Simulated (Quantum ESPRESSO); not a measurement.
Entries from a set of simulations; values are calculated unless marked as measured.

```xyz
3
Lattice="-2.512 0.000 2.512 0.000 2.512 2.512 -2.512 2.512 0.000" Properties=species:S:1:pos:R:3 pbc="T T T" subject="ZrO2 (Cubic zirconia): zone-centre phonons" method="DFT LDA, scalar-relativistic, plane waves, PseudoDojo norm-conserving pseudopotentials" program="Quantum ESPRESSO 7.5" settings_of_one_run="cutoff 92 Ry, 8×8×8 k-mesh, fixed occupations, response threshold 1.00e-18, field response on, q point (0, 0, 0)" notes="The database entry behind the starting cell differs from later determinations by our own check (about 0.5 % short). These are harmonic frequencies at zero temperature: anharmonic shifts and linewidths and thermal expansion are left out." space_group_after_relaxation="Fm-3m" volume_per_atom="10.6 Å³" gap_on_the_k_mesh="3.36 eV" highest_optical_zone_centre_mode_no_lo_to_term="582.8 cm⁻¹" lowest_optical_zone_centre_mode="265.0 cm⁻¹" highest_mode_moved_by_the_lo_to_term="666.7 cm⁻¹" mean_high_frequency_dielectric_constant="5.77" largest_born_charge_in_size_third_of_the_trace="5.74 e" mean_static_dielectric_constant="36.5" imaginary_optical_modes_at_the_zone_centre_no_q_mesh_in_this_session="none"
Zr    0.000    0.000    0.000
O    -3.768    3.768    3.768
O    -1.256    1.256    1.256
```

Measured cost of this study's runs, whether or not they are used above (LDA, ZrO2, 3 atoms), on shared hosts:

| program | run | k-mesh | cutoff | hardware | runs | wall time |
| --- | --- | --- | --- | --- | --- | --- |
| Quantum ESPRESSO's pw.x | SCF | 6×6×6 | 92 Ry | 4 MPI ranks of Intel Xeon at 2.60GHz (Ice Lake) | 1 | 5.2 s |
| Quantum ESPRESSO's pw.x | cell relaxation | 8×8×8 | 110 Ry | 4 MPI ranks of Intel Xeon at 2.60GHz (Ice Lake) | 1 | 45 s |
| Quantum ESPRESSO's pw.x | SCF | 8×8×8 | 92 Ry | 4 MPI ranks of Intel Xeon at 2.60GHz (Ice Lake) | 5 | 10 to 13 s each |
| Quantum ESPRESSO's ph.x | phonons by linear response | 8×8×8 | 92 Ry | 4 MPI ranks of Intel Xeon at 2.60GHz (Ice Lake) | 5 | 3.1 to 3.5 min each |
| Quantum ESPRESSO's dynmat.x | zone-centre modes, IR and Raman | 8×8×8 | 92 Ry | 1 thread of Intel Xeon at 2.60GHz (Ice Lake) | 3 | 0.58 to 0.61 s each |
| Quantum ESPRESSO's dynmat.x | zone-centre modes, IR and Raman (altered settings) | 8×8×8 | 92 Ry | 1 thread of Intel Xeon at 2.60GHz (Ice Lake) | 1 | 0.58 s |

Each time is that of one step. Some steps read the files of earlier runs, which need not all be listed here.

[Host names and launcher messages were left out of these logs when they were recorded.]

[Logs are printed without paths, hosts, clocks, repeated set-up lines and the standing remarks that a program may print on its own settings, such as how far it seeks lower states.]

[Hosts, paths, dates, database ids (printed as entryN), source tags and the programs' standing remarks are cut or masked in the printed files.]
